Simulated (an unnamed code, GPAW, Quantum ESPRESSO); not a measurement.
# Bands by layer and vacuum level of monolayer Y2CI2, part 6 of 8

How far below the vacuum do the levels of monolayer Y2CI2 lie, and where along the normal do they sit? Spin–orbit coupling is left out of the bands unless a step names it.

unnamed code, Quantum ESPRESSO 7.5 and GPAW 26.7.0; DFT, LDA, plane-wave PAW, default files, scalar-relativistic (the session's first sound run).

So far. Step 2 (The crystal that the slab is cut from): At this lattice the functional leaves a pressure of -4.0 GPa, which narrows the bands against the functional's own equilibrium. Step 4 (Layer-resolved bands, DOS and potential): The largest force component on a free atom is 0.117 eV/Å. The relaxation held a dispersion term that this run leaves out, so the two needn't agree; the term doesn't enter the levels.

## Step 8: Quantum ESPRESSO: bands

Level of this step: DFT, LDA, plane waves, ultrasoft GBRV pseudopotentials, scalar-relativistic (Quantum ESPRESSO).

The bands are solved at chosen points on the fixed potential, and their plane-wave coefficients give each state's share by layer.

bands.in reads:

```
&control
  calculation = 'bands'
  prefix = 'pes'
  outdir = './tmp'
  pseudo_dir = './pp'
  verbosity = 'high'
/
&system
  ibrav = 0
  nat = 5
  ntyp = 3
  ecutwfc = 40.0
  ecutrho = 200.0
  occupations = 'smearing'
  nbnd = 28
  smearing = 'fd'
  degauss = 0.00147
/
&electrons
  conv_thr = 5e-09
  mixing_beta = 0.3
  electron_maxstep = 120
  mixing_mode = 'local-TF'
  diago_full_acc = .true.
/
ATOMIC_SPECIES
I 126.9045 i_lda_v1.uspp.F.UPF
Y 88.9058 y_lda_v1.4.uspp.F.UPF
C 12.0110 c_lda_v1.2.uspp.F.UPF
CELL_PARAMETERS angstrom
 3.749051484 0.000000000 0.000000000
 -1.874525742 3.246773825 -0.000000000
 0.000000000 -0.000000000 21.929694581
ATOMIC_POSITIONS crystal
I 0.666666667 0.333333333 0.655129923
Y 0.333333333 0.666666667 0.558711703
C 0.000000000 -0.000000000 0.500000000
Y 0.666666667 0.333333333 0.441288297
I 0.333333333 0.666666667 0.344870077
K_POINTS crystal
48
 0.33333333 0.33333333 0.00000000 1
 0.31666667 0.31666667 0.00000000 1
 0.30000000 0.30000000 0.00000000 1
 0.28333333 0.28333333 0.00000000 1
 0.26666667 0.26666667 0.00000000 1
 0.25000000 0.25000000 0.00000000 1
 ! [... 40 more points ...]
 0.36666667 0.26666667 0.00000000 1
 0.35000000 0.30000000 0.00000000 1
```

Launch:

```bash
$ OMP_NUM_THREADS=1 mpirun -n 8 pw.x -nk 8 -in bands.in > bands.out
```

The program printed:

```text
[banner, memory and clock lines left out]
Program PWSCF v.7.5 starts

          URL

     Atomic positions and unit cell read from directory:
     ./tmp/pes.save/

     Message from routine setup:
     using ibrav=0 with symmetry is DISCOURAGED, use correct ibrav instead

     G-vector sticks info

     bravais-lattice index     =            0
     lattice parameter (alat)  =       7.0847  a.u.
     unit-cell volume          =    1801.3688 (a.u.)^3
     number of atoms/cell      =            5
     number of atomic types    =            3
     number of electrons       =        40.00
     number of Kohn-Sham states=           28
     kinetic-energy cutoff     =      40.0000  Ry
     charge density cutoff     =     200.0000  Ry
     Exchange-correlation= SLA  PZ   NOGX NOGC
                           (   1   1   0   0   0   0   0)

     celldm(1)=   7.084681  celldm(2)=   0.000000  celldm(3)=   0.000000
     celldm(4)=   0.000000  celldm(5)=   0.000000  celldm(6)=   0.000000

     crystal axes: (cart. coord. in units of alat)
               a(1) = (   1.000000   0.000000   0.000000 )
               a(2) = (  -0.500000   0.866025  -0.000000 )
               a(3) = (   0.000000  -0.000000   5.849398 )

     reciprocal axes: (cart. coord. in units 2 pi/alat)
               b(1) = (  1.000000  0.577350  0.000000 )
               b(2) = ( -0.000000  1.154701  0.000000 )
               b(3) = ( -0.000000  0.000000  0.170958 )

     PseudoPot. # 1 for I  read from file:
     ./pp/i_lda_v1.uspp.F.UPF
     Pseudo is Ultrasoft + core correction, Zval =  7.0
     Generated by new atomic code, or converted to UPF format
     Using radial grid of  893 points,  6 beta functions with:
                l(1) =   0
                l(2) =   0
                l(3) =   1
                l(4) =   1
                l(5) =   2
                l(6) =   2
     Q(r) pseudized with  8 coefficients,  rinner =    1.500   1.500   1.500
                                                       1.500   1.500

     PseudoPot. # 2 for Y  read from file:
     ./pp/y_lda_v1.4.uspp.F.UPF
     Pseudo is Ultrasoft + core correction, Zval = 11.0
     Generated by new atomic code, or converted to UPF format
     Using radial grid of  885 points,  6 beta functions with:
                l(1) =   0
                l(2) =   0
                l(3) =   1
                l(4) =   1
                l(5) =   2
                l(6) =   2
     Q(r) pseudized with  8 coefficients,  rinner =    1.200   1.200   1.200
                                                       1.200   1.200

     PseudoPot. # 3 for C  read from file:
     ./pp/c_lda_v1.2.uspp.F.UPF
     Pseudo is Ultrasoft + core correction, Zval =  4.0
     Generated by new atomic code, or converted to UPF format
     Using radial grid of  721 points,  4 beta functions with:
                l(1) =   0
                l(2) =   0
                l(3) =   1
                l(4) =   1
     Q(r) pseudized with  8 coefficients,  rinner =    1.100   1.100   1.100

     atomic species   valence    mass     pseudopotential
     I                 7.00   126.90450     I ( 1.00)
     Y                11.00    88.90580     Y ( 1.00)
     C                 4.00    12.01100     C ( 1.00)

     12 Sym. Ops., with inversion, found

                                    s                        frac. trans.

      isym =  1     identity

 cryst.   s( 1) = (     1          0          0      )
                  (     0          1          0      )
                  (     0          0          1      )

 cart.    s( 1) = (  1.0000000  0.0000000  0.0000000 )
                  (  0.0000000  1.0000000  0.0000000 )
                  (  0.0000000  0.0000000  1.0000000 )

      isym =  2     180 deg rotation - cart. axis [1,0,0]

 cryst.   s( 2) = (     1          0          0      )
                  (    -1         -1          0      )
                  (     0          0         -1      )

 cart.    s( 2) = (  1.0000000 -0.0000000  0.0000000 )
                  (  0.0000000 -1.0000000  0.0000000 )
                  (  0.0000000  0.0000000 -1.0000000 )

      isym =  3     120 deg rotation - cryst. axis [0,0,1]

 cryst.   s( 3) = (     0          1          0      )
                  (    -1         -1          0      )
                  (     0          0          1      )

 cart.    s( 3) = ( -0.5000000 -0.8660254  0.0000000 )
                  (  0.8660254 -0.5000000  0.0000000 )
                  (  0.0000000  0.0000000  1.0000000 )

      isym =  4     120 deg rotation - cryst. axis [0,0,-1]

 cryst.   s( 4) = (    -1         -1          0      )
                  (     1          0          0      )
                  (     0          0          1      )

 cart.    s( 4) = ( -0.5000000  0.8660254  0.0000000 )
                  ( -0.8660254 -0.5000000  0.0000000 )
                  (  0.0000000  0.0000000  1.0000000 )

      isym =  5     180 deg rotation - cryst. axis [0,1,0]

 cryst.   s( 5) = (    -1         -1          0      )
[...]
cart.    s( 5) = ( -0.5000000 -0.8660254  0.0000000 )
[...]
isym =  6     180 deg rotation - cryst. axis [1,1,0]

 cryst.   s( 6) = (     0          1          0      )
[...]
cart.    s( 6) = ( -0.5000000  0.8660254  0.0000000 )
[...]
isym =  7     inversion

 cryst.   s( 7) = (    -1          0          0      )
[...]
cart.    s( 7) = ( -1.0000000 -0.0000000  0.0000000 )
[...]
isym =  8     inv. 180 deg rotation - cart. axis [1,0,0]

 cryst.   s( 8) = (    -1          0          0      )
[...]
cart.    s( 8) = ( -1.0000000  0.0000000  0.0000000 )
[...]
isym =  9     inv. 120 deg rotation - cryst. axis [0,0,1]

 cryst.   s( 9) = (     0         -1          0      )
[...]
cart.    s( 9) = (  0.5000000  0.8660254  0.0000000 )
[...]
isym = 10     inv. 120 deg rotation - cryst. axis [0,0,-1]

 cryst.   s(10) = (     1          1          0      )
[...]
cart.    s(10) = (  0.5000000 -0.8660254  0.0000000 )
[...]
isym = 11     inv. 180 deg rotation - cryst. axis [0,1,0]

 cryst.   s(11) = (     1          1          0      )
                  (     0         -1          0      )
                  (     0          0          1      )

 cart.    s(11) = (  0.5000000  0.8660254  0.0000000 )
                  (  0.8660254 -0.5000000  0.0000000 )
                  (  0.0000000  0.0000000  1.0000000 )

      isym = 12     inv. 180 deg rotation - cryst. axis [1,1,0]

 cryst.   s(12) = (     0         -1          0      )
[...]
k(    6) = (   0.2500000   0.4330127   0.0000000), wk =   0.0416667
        k(    7) = (   0.2333333   0.4041452   0.0000000), wk =   0.0416667
        k(    8) = (   0.2166667   0.3752777   0.0000000), wk =   0.0416667
        k(    9) = (   0.2000000   0.3464102   0.0000000), wk =   0.0416667
        k(   10) = (   0.1833333   0.3175426   0.0000000), wk =   0.0416667
        k(   11) = (   0.1666667   0.2886751   0.0000000), wk =   0.0416667
        k(   12) = (   0.1500000   0.2598076   0.0000000), wk =   0.0416667
        k(   13) = (   0.1333333   0.2309401   0.0000000), wk =   0.0416667
        k(   14) = (   0.1166667   0.2020726   0.0000000), wk =   0.0416667
        k(   15) = (   0.1000000   0.1732051   0.0000000), wk =   0.0416667
        k(   16) = (   0.0833333   0.1443376   0.0000000), wk =   0.0416667
[...]
cryst. coord.
[...]
k(   41) = (   0.4666667   0.0666667   0.0000000), wk =   0.0416667
        k(   42) = (   0.4500000   0.1000000   0.0000000), wk =   0.0416667
        k(   43) = (   0.4333333   0.1333333   0.0000000), wk =   0.0416667
        k(   44) = (   0.4166667   0.1666667   0.0000000), wk =   0.0416667
        k(   45) = (   0.4000000   0.2000000   0.0000000), wk =   0.0416667
        k(   46) = (   0.3833333   0.2333333   0.0000000), wk =   0.0416667
        k(   47) = (   0.3666667   0.2666667   0.0000000), wk =   0.0416667
        k(   48) = (   0.3500000   0.3000000   0.0000000), wk =   0.0416667

     Dense  grid:    85987 G-vectors     FFT dimensions: (  32,  32, 192)

     Smooth grid:    61589 G-vectors     FFT dimensions: (  30,  30, 180)

     Check: negative core charge=   -0.000002

     The potential is recalculated from file :
     ./tmp/pes.save/charge-density

     negative rho (up, down):  2.781E-04 0.000E+00
     Starting wfcs are   38 randomized atomic wfcs

     Band Structure Calculation
     Davidson diagonalization with overlap

     Computing kpt #:     1  of     6 on this pool

     Computing kpt #:     2  of     6 on this pool

     Computing kpt #:     3  of     6 on this pool

     Computing kpt #:     4  of     6 on this pool

     Computing kpt #:     5  of     6 on this pool

     Computing kpt #:     6  of     6 on this pool
     c_bands:  1 eigenvalues not converged

     ethr =  1.25E-11,  avg # of iterations =102.7

     End of band structure calculation

          k = 0.3333 0.5774 0.0000 (  7755 PWs)   bands (ev):

   -40.1822 -40.1822 -20.5543 -20.5543 -20.5499 -20.3007 -20.2070 -20.2070
   -11.1679 -11.1679  -6.5832  -2.7066  -2.6816  -2.5947  -2.5947  -1.5865
    -1.5865  -0.2371  -0.2371   0.5232   3.5894   4.0321   4.0321   5.0474
     6.1820   6.1820   7.1452   7.1452

          k = 0.3167 0.5485 0.0000 (  7741 PWs)   bands (ev):

   -40.1846 -40.1800 -20.5723 -20.5548 -20.5305 -20.2984 -20.2154 -20.1987
   -11.1731 -11.1715  -6.5853  -2.8130  -2.7877  -2.4800  -2.4446  -1.6009
    -1.5859  -0.2959  -0.1698   0.5199   3.5361   3.7971   4.3383   5.0603
     6.0307   6.3324   7.0489   7.1460

          k = 0.3000 0.5196 0.0000 (  7749 PWs)   bands (ev):

   -40.1875 -40.1779 -20.5884 -20.5562 -20.5093 -20.2917 -20.2242 -20.1900
   -11.1879 -11.1850  -6.5921  -2.9199  -2.8855  -2.3069  -2.2523  -1.6271
    -1.6048  -0.3349  -0.1013   0.5081   3.4594   3.5673   4.7001   5.0958
     5.8584   6.5087   6.9621   7.1060

          k = 0.2833 0.4907 0.0000 (  7737 PWs)   bands (ev):

   -40.1907 -40.1761 -20.6004 -20.5573 -20.4888 -20.2813 -20.2329 -20.1814
   -11.2131 -11.2091  -6.6043  -2.9811  -2.9415  -2.1191  -2.0512  -1.6630
    -1.6480  -0.3488  -0.0336   0.4855   3.3490   3.3965   5.0666   5.1520
     5.6829   6.6783   6.9053   7.0266

          k = 0.2667 0.4619 0.0000 (  7729 PWs)   bands (ev):

   -40.1943 -40.1746 -20.6083 -20.5565 -20.4696 -20.2679 -20.2406 -20.1733
   -11.2490 -11.2444  -6.6224  -2.9915  -2.9531  -1.9229  -1.8491  -1.7129
    -1.7032  -0.3372   0.0318   0.4512   3.1470   3.3542   5.2283   5.3405
     5.5894   6.6779   6.9111   7.0142

          k = 0.2500 0.4330 0.0000 (  7725 PWs)   bands (ev):

   -40.1983 -40.1733 -20.6124 -20.5529 -20.4520 -20.2527 -20.2464 -20.1661
[...]
5.8186   6.5444   6.7867   7.0802

          k = 0.2333 0.4041 0.0000 (  7715 PWs)   bands (ev):

[...]
6.0041   6.3559   6.7189   6.9675

          k = 0.2167 0.3753 0.0000 (  7695 PWs)   bands (ev):

[...]
5.9774   6.1357   6.7102   6.9299

          k = 0.2000 0.3464 0.0000 (  7707 PWs)   bands (ev):

[...]
5.8135   5.9197   6.6260   6.9205

          k = 0.1833 0.3175 0.0000 (  7693 PWs)   bands (ev):

[...]
5.6087   5.7994   6.4962   6.8554

          k = 0.1667 0.2887 0.0000 (  7673 PWs)   bands (ev):

[...]
5.4072   5.7928   6.3382   6.7284

          k = 0.1500 0.2598 0.0000 (  7675 PWs)   bands (ev):

[...]
5.2419   5.7846   6.1617   6.5386

          k = 0.1333 0.2309 0.0000 (  7661 PWs)   bands (ev):

[...]
5.1422   5.7580   5.9817   6.3326

          k = 0.1167 0.2021 0.0000 (  7659 PWs)   bands (ev):

[...]
5.1084   5.7156   5.8160   6.1421

          k = 0.1000 0.1732 0.0000 (  7675 PWs)   bands (ev):

[...]
5.1089   5.6590   5.6825   5.9708

          k = 0.0833 0.1443 0.0000 (  7675 PWs)   bands (ev):

[...]
5.1166   5.5873   5.5927   5.8163

[...]
k = 0.4667 0.3464 0.0000 (  7710 PWs)   bands (ev):

[...]
5.9767   6.0812   6.2980   6.4543

          k = 0.4500 0.3753 0.0000 (  7712 PWs)   bands (ev):

[...]
5.8702   6.1915   6.4358   6.4545

          k = 0.4333 0.4041 0.0000 (  7703 PWs)   bands (ev):

[...]
5.7559   6.3099   6.5001   6.5335

          k = 0.4167 0.4330 0.0000 (  7719 PWs)   bands (ev):

[...]
5.6946   6.4120   6.5828   6.6472

          k = 0.4000 0.4619 0.0000 (  7721 PWs)   bands (ev):

[...]
5.7748   6.4481   6.6617   6.8945

          k = 0.3833 0.4907 0.0000 (  7725 PWs)   bands (ev):

[...]
-11.2003 -11.1948  -6.5972  -3.1205  -3.0591  -2.0086  -1.9813  -1.6271
    -1.6228  -0.4058  -0.0152   0.5087   2.8788   4.2007   4.6663   5.2224
     5.8662   6.4277   6.7813   7.1932

          k = 0.3667 0.5196 0.0000 (  7739 PWs)   bands (ev):

   -40.1868 -40.1784 -20.5939 -20.5595 -20.5027 -20.2940 -20.2186 -20.1938
   -11.1841 -11.1805  -6.5899  -2.9742  -2.9422  -2.2467  -2.2237  -1.6136
    -1.5996  -0.3578  -0.0913   0.5155   3.1771   4.0481   4.4794   5.1184
     5.9568   6.3795   6.9084   7.2281

          k = 0.3500 0.5485 0.0000 (  7745 PWs)   bands (ev):

   -40.1845 -40.1801 -20.5735 -20.5558 -20.5286 -20.2987 -20.2141 -20.1997
   -11.1727 -11.1709  -6.5850  -2.8154  -2.8122  -2.4561  -2.4444  -1.5986
    -1.5858  -0.3008  -0.1666   0.5209   3.4609   3.9440   4.2637   5.0632
     6.0588   6.2998   7.0311   7.1826

     XML data file, pseudopotentials, collected wavefunctions

```

A(k,E), total over k along the path and E. Zero: valence-band maximum.

Values in eV⁻¹, 12 rows by 16 columns, each cell a mean:
```
1.2 2.2 1.8 2.3 2.6 4.0 4.3 4.2 2.6 2.0 2.7 2.8 2.4 2.7 2.0 1.1
1.6 0.2 0.2 0.7 1.1 1.2 0.9 1.1 2.1 2.1 1.2 0.7 0.4 0.3 1.1 2.0
1.1 1.8 1.5 1.2 1.7 1.9 2.2 1.9 1.0 0.2 0.1 0.1 0.1 0.1 0.4 0.9
0.1 0.1 0.4 0.7 0.3 0.1 0.2 0.1 0.3 0.9 0.8 0.2 0.1 0.7 0.6 0.1
0.3 0.2 0.2 0.2 0.5 1.4 2.0 1.8 1.0 0.8 0.9 1.6 1.7 0.6 0.3 0.3
2.3 2.4 2.7 3.1 4.0 3.9 3.7 3.8 3.7 3.6 3.0 2.0 1.5 1.9 2.0 2.2
0.6 0.6 1.7 1.7 1.8 1.4 0.9 1.1 2.0 1.0 1.2 2.1 2.6 2.7 1.2 0.6
2.6 3.5 2.5 3.3 1.4 0.9 0.9 0.9 0.9 2.5 2.2 1.8 1.9 1.9 3.3 2.7
2.8 1.9 1.7 0.4 1.0 1.1 1.0 1.0 1.1 0.8 1.5 1.6 0.7 1.0 1.7 2.7
0.1 0.1 0.1 0.0 0.0 0.1 0.1 0.1 0.0 0.0 0.1 0.4 1.3 1.0 0.3 0.1
0.0 0.0 0.0 0.0 0.0 0.0 0.0 0.0 0.0 0.0 0.0 0.0 0.1 0.0 0.0 0.0
0.2 0.2 0.1 0.0 0.0 0.0 0.0 0.0 0.0 0.0 0.0 0.1 0.1 0.1 0.2 0.2
```
Columns: k along the path (Å⁻¹) from 0 to 2.64; rows upwards: E (eV) from -7.61 to 4.44.

Peaks of A(k,E) at the labelled points: for each region the eleven nearest the zero at most, each over 6 % of that point's highest, and the highest may be left out; weight and spread sum the levels within three half widths or 0.3 eV, so near peaks share levels. Peaks of the spectral function, the first 40 of 83 rows:

```tsv
point	weight on	E (eV)	A (1/eV)	weight near the peak	rms spread of levels (eV)
K	total	-3.81	11.62	4	0.05
K	total	-2.77	8.088	2	0
K	total	-1.43	7.951	2	0
K	total	-0.67	4.046	1	0
K	total	2.41	4.258	1	0
K	total	2.85	8.129	2	0
K	total	3.87	4.072	1	0
K	top	-3.81	5.559	1.921	0.05
K	top	-2.77	3.825	0.949	0
K	top	-1.43	0.661	0.161	0
K	top	-0.67	0.523	0.128	0
K	top	2.41	1.413	0.341	0
K	top	2.85	1.605	0.388	0
K	top	3.87	1.598	0.396	0
K	middle	-3.79	0.529	0.158	0.047
K	middle	-2.77	0.437	0.101	0
K	middle	-1.43	6.629	1.678	0
K	middle	-0.67	3	0.744	0
K	middle	2.41	1.432	0.319	0
K	middle	2.85	4.918	1.223	0
K	middle	3.87	0.877	0.208	0
Γ	total	-4.21	4.021	1	0
Γ	total	-3.41	4.055	1	0
Γ	total	-1.53	9.375	3	0.055
Γ	total	-0.77	8.204	2	0
Γ	total	-0.01	8.067	2	0
Γ	total	2.25	8.504	3	0.094
Γ	total	2.45	5.192	3	0.094
Γ	total	3.59	4.328	1	0
Γ	total	3.93	4.678	1	0
Γ	total	4.33	11.5	3	0.019
Γ	top	-4.21	1.596	0.397	0
Γ	top	-3.41	1.862	0.461	0
Γ	top	-1.53	2.341	0.741	0.055
Γ	top	-0.77	3.935	0.971	0
Γ	top	-0.01	2.735	0.676	0
Γ	top	2.25	1.996	0.791	0.098
Γ	top	2.45	1.62	0.791	0.098
Γ	top	3.59	1.247	0.287	0
Γ	top	3.93	1.358	0.287	0
```

Levels are drawn here with a half width of 0.08 eV, so heights of A(k,E) don't compare between steps with other widths.

[end of part 6 of 8]

[Logs are printed without paths, hosts, clocks, repeated set-up lines and the standing remarks that a program may print on its own settings, such as how far it seeks lower states.]

[Hosts, paths, dates, database ids (printed as entryN), source tags and the programs' standing remarks are cut or masked in the printed files.]

[Maps of the electrostatic potential energy from the unnamed code leave out the sawtooth potential of an applied field or a dipole correction, so their vacuum need not be flat; work functions include it.]
